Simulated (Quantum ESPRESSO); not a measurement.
## How HgF2 (Fm-3m) screens a charge (Quantum ESPRESSO)

Aim: the relaxed cell of HgF2 (Fm-3m) and its electronic and static dielectric tensors, which screen a charged defect from its periodic copies.

Main program and level: Quantum ESPRESSO 7.5; Quantum ESPRESSO plane-wave DFT, PBEsol, GBRV 1.5 PBEsol potentials.

### 1. Starting point

Symmetry: Fm-3m, No. 225, cubic system. Conventional cell: a = 5.556 Å, b = 5.556 Å, c = 5.556 Å, α = 90.00°, β = 90.00°, γ = 90.00°. Hg has 8 F at 2.41 Å nearest. Nearest to F lie 4 Hg at 2.41 Å. Farther neighbours and most contacts between anions are not listed.

### 2. Relaxing cell and atoms

Linear response needs a structure at rest, so cell and atoms are relaxed first, and a last SCF run takes the basis of the final cell.

pw.in

```
&CONTROL
  calculation = 'vc-relax'
  prefix = 'pwscf'
  outdir = './tmp'
  pseudo_dir = './pseudo'
  tprnfor = .true.
  tstress = .true.
  disk_io = 'low'
  nstep = 70
  forc_conv_thr = 0.00019
  etot_conv_thr = 0.0001
/
&SYSTEM
  ibrav = 0
  nat = 3
  ntyp = 2
  ecutwfc = 40
  ecutrho = 324
  nbnd = 17
  occupations = 'fixed'
/
&ELECTRONS
  conv_thr = 3d-09
  electron_maxstep = 100
  mixing_beta = 0.5
/
&IONS
  ion_dynamics = 'bfgs'
/
&CELL
  press_conv_thr = 0.3
/
ATOMIC_SPECIES
Hg   200.5920 hg_pbesol_v1.uspp.F.UPF
F     18.9984 f_pbesol_v1.4.uspp.F.UPF
CELL_PARAMETERS angstrom
   0.0000000000    2.7781809000    2.7781809000
   2.7781809000    0.0000000000    2.7781809000
   2.7781809000    2.7781809000    0.0000000000
ATOMIC_POSITIONS crystal
Hg     0.0000000000    0.0000000000    0.0000000000
F      0.7500000000    0.7500000000    0.7500000000
F      0.2500000000    0.2500000000    0.2500000000
K_POINTS automatic
8 8 8 0 0 0
```

The run is started by

```sh
$ OMP_NUM_THREADS=1 mpirun -n 4 pw.x -nk 4 -in pw.in > pw.out
```

What it wrote:

```text
[shortened: banners, details of potentials and solvers, and blank lines are left out]
     Message from routine setup:
     using ibrav=0 with symmetry is DISCOURAGED, use correct ibrav instead
     K-points division:     npool     =       4
     G-vector sticks info
     bravais-lattice index     =            0
     lattice parameter (alat)  =       7.4246  a.u.
     unit-cell volume          =     289.4064 (a.u.)^3
     number of atoms/cell      =            3
     number of atomic types    =            2
     number of electrons       =        26.00
     number of Kohn-Sham states=           17
     kinetic-energy cutoff     =      40.0000  Ry
     charge density cutoff     =     324.0000  Ry
     scf convergence threshold =      3.0E-09
     mixing beta               =       0.5000
     number of iterations used =            8  plain     mixing
     energy convergence thresh.=      1.0E-04
     force convergence thresh. =      1.9E-04
     press convergence thresh. =      3.0E-01
     Exchange-correlation= SLA  PW   PSX  PSC
                           (   1   4  10   8   0   0   0)
     nstep                     =           70
     crystal axes: (cart. coord. in units of alat)
               a(1) = (   0.000000   0.707107   0.707107 )
               a(2) = (   0.707107   0.000000   0.707107 )
               a(3) = (   0.707107   0.707107   0.000000 )
     PseudoPot. # 1 for Hg read from file:
     hg_pbesol_v1.uspp.F.UPF
     Pseudo is Ultrasoft + core correction, Zval = 12.0
[...]
PseudoPot. # 2 for F  read from file:
     f_pbesol_v1.4.uspp.F.UPF
     Pseudo is Ultrasoft, Zval =  7.0
     atomic species   valence    mass     pseudopotential
     Hg               12.00   200.59200     Hg( 1.00)
     F                 7.00    18.99840     F ( 1.00)
     48 Sym. Ops., with inversion, found
     site n.     atom                  positions (alat units)
         1        Hg     tau(   1) = (   0.0000000   0.0000000   0.0000000  )
         2        F      tau(   2) = (   1.0606602   1.0606602   1.0606602  )
[...]
number of k points=    29
                       cart. coord. in units 2pi/alat
        k(    1) = (   0.0000000   0.0000000   0.0000000), wk =   0.0039062
        k(    2) = (   0.0883883   0.0883883  -0.0883883), wk =   0.0312500
[...]
Dense  grid:    28571 G-vectors     FFT dimensions: (  45,  45,  45)
     Smooth grid:     9841 G-vectors     FFT dimensions: (  30,  30,  30)
     starting charge      25.9999, renormalised to      26.0000
     Self-consistent Calculation
     iteration #  1     ecut=    40.00 Ry     beta= 0.50
     total energy              =    -204.39894784 Ry
     estimated scf accuracy    <       0.40123773 Ry
     iteration #  2     ecut=    40.00 Ry     beta= 0.50
[...]
total energy              =    -204.53933395 Ry
     estimated scf accuracy    <       0.00000001 Ry
     iteration #  9     ecut=    40.00 Ry     beta= 0.50
[...]
k = 0.0000 0.0000 0.0000 (  1243 PWs)   bands (ev):
   -16.2155 -15.2962  -0.4002  -0.4002  -0.4002   1.4886   1.4886   3.2729
     3.2729   3.2729   4.7791   4.7791   4.7791   5.4705  16.3925  16.3925
[...]
k = 0.0884 0.0884-0.0884 (  1254 PWs)   bands (ev):
   -16.1719 -15.3312  -0.3293  -0.3293  -0.2161   1.4412   1.4412   2.7156
     3.2461   3.2461   4.5523   4.7346   4.7346   6.1831  15.4614  16.5977
[...]
[... the bands of further k-points are left out ...]
     highest occupied, lowest unoccupied level (ev):     4.7791    5.4705
!    total energy              =    -204.53933396 Ry
     estimated scf accuracy    <          7.3E-10 Ry
[...]
convergence has been achieved in   9 iterations
     Forces acting on atoms (cartesian axes, Ry/au):
     atom    1 type  1   force =     0.00000000    0.00000000   -0.00000000
     atom    2 type  2   force =     0.00000000    0.00000000    0.00000000
[...]
Total force =     0.000000     Total SCF correction =     0.000000
          total   stress  (Ry/bohr**3)                   (kbar)     P=       -9.21
  -0.00006264   0.00000000   0.00000000           -9.21        0.00        0.00
   0.00000000  -0.00006264   0.00000000            0.00       -9.21        0.00
[...]
number of scf cycles    =   1
     number of bfgs steps    =   0
     enthalpy           new  =    -204.5393339555 Ry
     new trust radius        =       0.0053282016 bohr
[...]
new unit-cell volume =    288.04890 a.u.^3 (    42.68444 Ang^3 )
[...]
CELL_PARAMETERS (angstrom)
   0.000000000   2.773830220   2.773830220
   2.773830220   0.000000000   2.773830220
[...]
ATOMIC_POSITIONS (crystal)
Hg              -0.0000000000       -0.0000000000        0.0000000000
F                0.7500000000        0.7500000000        0.7500000000
[...]
Self-consistent Calculation
[...]
k = 0.0000 0.0000 0.0000 (  1243 PWs)   bands (ev):
[...]
k = 0.0886 0.0886-0.0886 (  1254 PWs)   bands (ev):
[...]
[... the bands of further k-points are left out ...]
     highest occupied, lowest unoccupied level (ev):     4.9239    5.6130
!    total energy              =    -204.53941413 Ry
[...]
convergence has been achieved in   7 iterations
     Forces acting on atoms (cartesian axes, Ry/au):
[...]
Total force =     0.000000     Total SCF correction =     0.000000
          total   stress  (Ry/bohr**3)                   (kbar)     P=       -0.10
[...]
bfgs converged in   3 scf cycles and   2 bfgs steps
[...]
End of BFGS Geometry Optimization
     Final enthalpy           =    -204.5394141321 Ry
[...]
new unit-cell volume =    286.89732 a.u.^3 (    42.51380 Ang^3 )
[...]
CELL_PARAMETERS (angstrom)
[...]
ATOMIC_POSITIONS (crystal)
[...]
Self-consistent Calculation
[...]
End of self-consistent calculation
          k = 0.0000 0.0000 0.0000 (  1243 PWs)   bands (ev):
   -16.1420 -15.2009  -0.3223  -0.3223  -0.3223   1.6136   1.6136   3.3697
     3.3697   3.3697   4.9238   4.9238   4.9238   5.6130  16.5492  16.5492
    16.5492
          k = 0.0886 0.0886-0.0886 (  1242 PWs)   bands (ev):
   -16.0973 -15.2369  -0.2503  -0.2503  -0.1353   1.5637   1.5637   2.8111
     3.3450   3.3450   4.6930   4.8779   4.8779   6.3286  15.6146  16.7583
    16.7583
     [... the bands of further k-points are left out ...]
     highest occupied, lowest unoccupied level (ev):     4.9238    5.6130
!    total energy              =    -204.53934409 Ry
[...]
The total energy is the sum of the following terms:
     one-electron contribution =     -53.76095528 Ry
     hartree contribution      =      48.25961245 Ry
     xc contribution           =     -57.12376936 Ry
     ewald contribution        =    -141.91423189 Ry
     convergence has been achieved in  11 iterations
     Forces acting on atoms (cartesian axes, Ry/au):
     atom    1 type  1   force =     0.00000000    0.00000000   -0.00000000
     atom    2 type  2   force =     0.00000000   -0.00000000   -0.00000000
[...]
Total force =     0.000000     Total SCF correction =     0.000000
          total   stress  (Ry/bohr**3)                   (kbar)     P=       -0.52
  -0.00000356  -0.00000000   0.00000000           -0.52       -0.00        0.00
  -0.00000000  -0.00000356   0.00000000           -0.00       -0.52        0.00
[...]
JOB DONE.
```

Run time: 14 s. Hardware: 4 MPI ranks of Arm Neoverse V1, shared host; peak memory 0.34 GiB.

The volume goes from 42.89 to 42.51 Å³, a change of -0.9 %.

### 3. Response to a field and to displacements

After an SCF run on the relaxed cell, ph.x solves the response to a uniform field (electronic tensor, Born charges) and to each displacement at the zone centre; dynmat.x imposes the sum rule and adds the polar modes' share, which gives the static tensor.

pw.in

```
&CONTROL
  calculation = 'scf'
  prefix = 'pwscf'
  outdir = './tmp'
  pseudo_dir = './pseudo'
  tprnfor = .true.
  disk_io = 'low'
/
&SYSTEM
  ibrav = 0
  nat = 3
  ntyp = 2
  ecutwfc = 40
  ecutrho = 324
  nbnd = 17
  occupations = 'fixed'
/
&ELECTRONS
  conv_thr = 3d-09
  electron_maxstep = 100
  mixing_beta = 0.5
/
ATOMIC_SPECIES
Hg   200.5920 hg_pbesol_v1.uspp.F.UPF
F     18.9984 f_pbesol_v1.4.uspp.F.UPF
CELL_PARAMETERS angstrom
   0.0000000000    2.7701288250    2.7701288250
   2.7701288250    0.0000000000    2.7701288250
   2.7701288250    2.7701288250    0.0000000000
ATOMIC_POSITIONS crystal
Hg     0.0000000000    0.0000000000    0.0000000000
F      0.7500000000    0.7500000000    0.7500000000
F      0.2500000000    0.2500000000    0.2500000000
K_POINTS automatic
8 8 8 0 0 0
```

ph.in

```
dielectric tensors
&INPUTPH
  prefix = 'pwscf'
  outdir = './tmp'
  tr2_ph = 1d-15
  epsil = .true.
  trans = .true.
  fildyn = 'dyn'
  alpha_mix(1) = 0.5
/
0.0 0.0 0.0
```

dynmat.in

```
&INPUT
  fildyn = 'dyn'
  asr = 'crystal'
  lperm = .true.
/
```

The run is started by

```sh
$ OMP_NUM_THREADS=1 mpirun -n 4 pw.x -nk 4 -in pw.in > pw.out
$ OMP_NUM_THREADS=1 mpirun -n 4 ph.x -nk 4 -in ph.in > ph.out
$ OMP_NUM_THREADS=1 dynmat.x -in dynmat.in > dynmat.out
```

What it wrote:

```text
[shortened: banners, details of potentials and solvers, and blank lines are left out]
[banner, memory and clock lines left out]
     ./tmp/pwscf.save/
     IMPORTANT: XC functional enforced from input :
     Exchange-correlation= PBESOL
                           (   1   4  10   8   0   0   0)
     Any further DFT definition will be discarded
     Please, verify this is what you really want
     G-vector sticks info
     Number and degeneracy of irreps per q-point
       N         xq(1)         xq(2)         xq(3)   N irreps
       1   0.000000000   0.000000000   0.000000000       3
        3   3   3
     Calculation of q =    0.0000000   0.0000000   0.0000000
     dielectric tensors
     bravais-lattice index     =            0
     lattice parameter (alat)  =       7.4031  a.u.
     unit-cell volume          =     286.8973 (a.u.)^3
     number of atoms/cell      =            3
     number of atomic types    =            2
     kinetic-energy cut-off    =      40.0000  Ry
     charge density cut-off    =     324.0000  Ry
     convergence threshold     =      1.0E-15
     beta                      =       0.5000
     number of iterations used =            4
     Exchange-correlation= PBESOL
                           (   1   4  10   8   0   0   0)
     crystal axes: (cart. coord. in units of alat)
               a(1) = (  0.0000  0.7071  0.7071 )
               a(2) = (  0.7071  0.0000  0.7071 )
               a(3) = (  0.7071  0.7071  0.0000 )
     Atoms inside the unit cell:
     site n.  atom      mass           positions (alat units)
        1  Hg    200.5920   tau(    1) = (    0.00000    0.00000    0.00000  )
        2  F      18.9984   tau(    2) = (    1.06066    1.06066    1.06066  )
        3  F      18.9984   tau(    3) = (    0.35355    0.35355    0.35355  )
     Computing dynamical matrix for
                    q = (   0.0000000   0.0000000   0.0000000 )
     49 Sym.Ops. (with q -> -q+G )
     G cutoff =  449.7933  (  28325 G-vectors)     FFT grid: ( 45, 45, 45)
     G cutoff =  222.1201  (   9841 G-vectors)  smooth grid: ( 30, 30, 30)
     number of k points=    29
                       cart. coord. in units 2pi/alat
        k(    1) = (   0.0000000   0.0000000   0.0000000), wk =   0.0039062
        k(    2) = (   0.0883883   0.0883883  -0.0883883), wk =   0.0312500
[...]
PseudoPot. # 1 for Hg read from file:
     hg_pbesol_v1.uspp.F.UPF
     Pseudo is Ultrasoft + core correction, Zval = 12.0
[...]
PseudoPot. # 2 for F  read from file:
     f_pbesol_v1.4.uspp.F.UPF
     Pseudo is Ultrasoft, Zval =  7.0
     Mode symmetry, O_h (m-3m)  point group:
     Electric field:
     Dielectric constant
     Born effective charges as d Force / d E
     Atomic displacements:
     There are    3 irreducible representations
     Representation     1      3 modes -  To be done
     Representation     2      3 modes -  To be done
     Representation     3      3 modes -  To be done
     Alpha used in Ewald sum =   2.8000
     Electric Fields Calculation
      thresh= 1.000E-02 alpha_mix =  0.500 |ddv_scf|^2 =  2.573E-08
      thresh= 1.604E-05 alpha_mix =  0.500 |ddv_scf|^2 =  2.005E-09
      thresh= 4.478E-06 alpha_mix =  0.500 |ddv_scf|^2 =  1.953E-10
      thresh= 1.398E-06 alpha_mix =  0.500 |ddv_scf|^2 =  6.170E-12
      thresh= 2.484E-07 alpha_mix =  0.500 |ddv_scf|^2 =  3.237E-14
      thresh= 1.799E-08 alpha_mix =  0.500 |ddv_scf|^2 =  2.631E-15
      thresh= 5.130E-09 alpha_mix =  0.500 |ddv_scf|^2 =  1.281E-16
     End of electric fields calculation
          Dielectric constant in cartesian axis
          (       3.963691728       0.000000000      -0.000000000 )
          (      -0.000000000       3.963691728      -0.000000000 )
          (      -0.000000000      -0.000000000       3.963691728 )
          Effective charges (d Force / dE) in cartesian axis without acoustic sum rule applied (asr)
           atom    1  Hg    Mean Z*:        2.72128
      Ex  (        2.72128       -0.00000        0.00000 )
[...]
0.00974       -0.00000        0.00000
             -0.00000        0.00974       -0.00000
[...]
Effective charges (d Force / dE) in cartesian axis with asr applied:
           atom    1  Hg    Mean Z*:        2.71804
      E*x (        2.71804        0.00000        0.00000 )
      E*y (        0.00000        2.71804       -0.00000 )
      E*z (        0.00000       -0.00000        2.71804 )
           atom    2  F     Mean Z*:       -1.35902
      E*x (       -1.35902       -0.00000       -0.00000 )
      E*y (       -0.00000       -1.35902        0.00000 )
      E*z (       -0.00000        0.00000       -1.35902 )
           atom    3  F     Mean Z*:       -1.35902
      E*x (       -1.35902        0.00000        0.00000 )
      E*y (       -0.00000       -1.35902       -0.00000 )
      E*z (        0.00000       -0.00000       -1.35902 )
     Representation #   1 modes #   1   2   3
     Self-consistent Calculation
[...]
Self-consistent Calculation
      thresh= 1.000E-02 alpha_mix =  0.500 |ddv_scf|^2 =  7.188E-07
      thresh= 8.478E-05 alpha_mix =  0.500 |ddv_scf|^2 =  1.613E-08
      thresh= 1.270E-05 alpha_mix =  0.500 |ddv_scf|^2 =  1.208E-10
      thresh= 1.099E-06 alpha_mix =  0.500 |ddv_scf|^2 =  2.283E-12
      thresh= 1.511E-07 alpha_mix =  0.500 |ddv_scf|^2 =  4.155E-14
      thresh= 2.038E-08 alpha_mix =  0.500 |ddv_scf|^2 =  3.850E-15
      thresh= 6.205E-09 alpha_mix =  0.500 |ddv_scf|^2 =  2.966E-17
     End of self-consistent calculation
     Convergence has been achieved
     Number of q in the star =    1
     List of q in the star:
          1   0.000000000   0.000000000   0.000000000
          Dielectric constant in cartesian axis
          (       3.963691728       0.000000000      -0.000000000 )
          (      -0.000000000       3.963691728      -0.000000000 )
          (      -0.000000000      -0.000000000       3.963691728 )
          Effective charges (d Force / dE) in cartesian axis without acoustic sum rule applied (asr)
           atom    1  Hg    Mean Z*:        2.72128
      Ex  (        2.72128       -0.00000        0.00000 )
      Ey  (       -0.00000        2.72128       -0.00000 )
      Ez  (        0.00000       -0.00000        2.72128 )
           atom    2  F     Mean Z*:       -1.35577
      Ex  (       -1.35577       -0.00000       -0.00000 )
      Ey  (       -0.00000       -1.35577        0.00000 )
      Ez  (       -0.00000        0.00000       -1.35577 )
           atom    3  F     Mean Z*:       -1.35577
      Ex  (       -1.35577       -0.00000        0.00000 )
      Ey  (       -0.00000       -1.35577       -0.00000 )
      Ez  (        0.00000       -0.00000       -1.35577 )
          Effective charges Sum: Mean:        0.00974
              0.00974       -0.00000        0.00000
             -0.00000        0.00974       -0.00000
[...]
Effective charges (d Force / dE) in cartesian axis with asr applied:
           atom    1  Hg    Mean Z*:        2.71804
      E*x (        2.71804        0.00000        0.00000 )
      E*y (        0.00000        2.71804       -0.00000 )
      E*z (        0.00000       -0.00000        2.71804 )
           atom    2  F     Mean Z*:       -1.35902
      E*x (       -1.35902       -0.00000       -0.00000 )
      E*y (       -0.00000       -1.35902        0.00000 )
      E*z (       -0.00000        0.00000       -1.35902 )
           atom    3  F     Mean Z*:       -1.35902
      E*x (       -1.35902        0.00000        0.00000 )
      E*y (       -0.00000       -1.35902       -0.00000 )
      E*z (        0.00000       -0.00000       -1.35902 )
     Diagonalizing the dynamical matrix
     q = (    0.000000000   0.000000000   0.000000000 )
 **************************************************************************
     freq (    1) =       0.125644 [THz] =       4.191032 [cm-1]
     freq (    2) =       0.125644 [THz] =       4.191032 [cm-1]
     freq (    3) =       0.125644 [THz] =       4.191032 [cm-1]
     freq (    4) =       5.667439 [THz] =     189.045406 [cm-1]
     freq (    5) =       5.667439 [THz] =     189.045406 [cm-1]
     freq (    6) =       5.667439 [THz] =     189.045406 [cm-1]
     freq (    7) =       6.967267 [THz] =     232.403027 [cm-1]
     freq (    8) =       6.967267 [THz] =     232.403027 [cm-1]
     freq (    9) =       6.967267 [THz] =     232.403027 [cm-1]
 **************************************************************************
     Mode symmetry, O_h (m-3m)  point group:
     freq (   1-   3) =          4.2  [cm-1]   --> T_1u G_15  G_4- I
     freq (   4-   6) =        189.0  [cm-1]   --> T_1u G_15  G_4- I
     freq (   7-   9) =        232.4  [cm-1]   --> T_2g G_25' G_5+ R
     INITIALIZATION:
     DIELECTRIC CONSTANT AND EFFECTIVE CHARGES:
     DYNAMICAL MATRIX:
      Additional routines
```

It took 98 s on 4 MPI ranks; peak memory 0.44 GiB.

dynmat.x ends with

```
# mode   [cm-1]    [THz]      IR
    1     -0.00   -0.0000    0.0000
    2      0.00    0.0000    0.0000
    3      0.00    0.0000    0.0000
    4    188.50    5.6511    5.3354
    5    188.50    5.6511    5.3354
    6    188.50    5.6511    5.3354
    7    232.40    6.9673    0.0000
    8    232.40    6.9673    0.0000
    9    232.40    6.9673    0.0000

Electronic dielectric permittivity tensor (relative, adimensional)
         3.963692   -0.000000   -0.000000
         0.000000    3.963692   -0.000000
        -0.000000   -0.000000    3.963692

 ... with zone-center polar mode contributions
        11.496793    0.000000    0.000000
         0.000000   11.496793    0.000000
         0.000000    0.000000   11.496793
```

Electronic dielectric tensor:

```
3.96 0.00 0.00
0.00 3.96 0.00
0.00 0.00 3.96
```

Static dielectric tensor:

```
11.50  0.00  0.00
 0.00 11.50  0.00
 0.00  0.00 11.50
```

Optical modes at the zone centre without the long-range field (cm⁻¹): 188, 188, 188, 232, 232, 232.

### 4. What came out

```
electronic dielectric constant, mean              : 3.96
static dielectric constant, mean                  : 11.50
lowest optical mode                               : 188 cm⁻¹
highest optical mode without the long-range field : 232 cm⁻¹
```

The electrons alone screen by 3.96 on average and the ions raise this to 11.50, so the ions give 66 % of the static constant. All optical modes are real, so the cell is stable against zone-centre distortions; other wavevectors weren't tested. A semilocal functional tends to give too large an electronic constant, the mesh wasn't converged for it, and all is harmonic and at 0 K.

[Logs are printed without paths, hosts, clocks, repeated set-up lines and the standing remarks that a program may print on its own settings, such as how far it seeks lower states.]

[Hosts, paths, dates, database ids (printed as entryN), source tags and the programs' standing remarks are cut or masked in the printed files.]
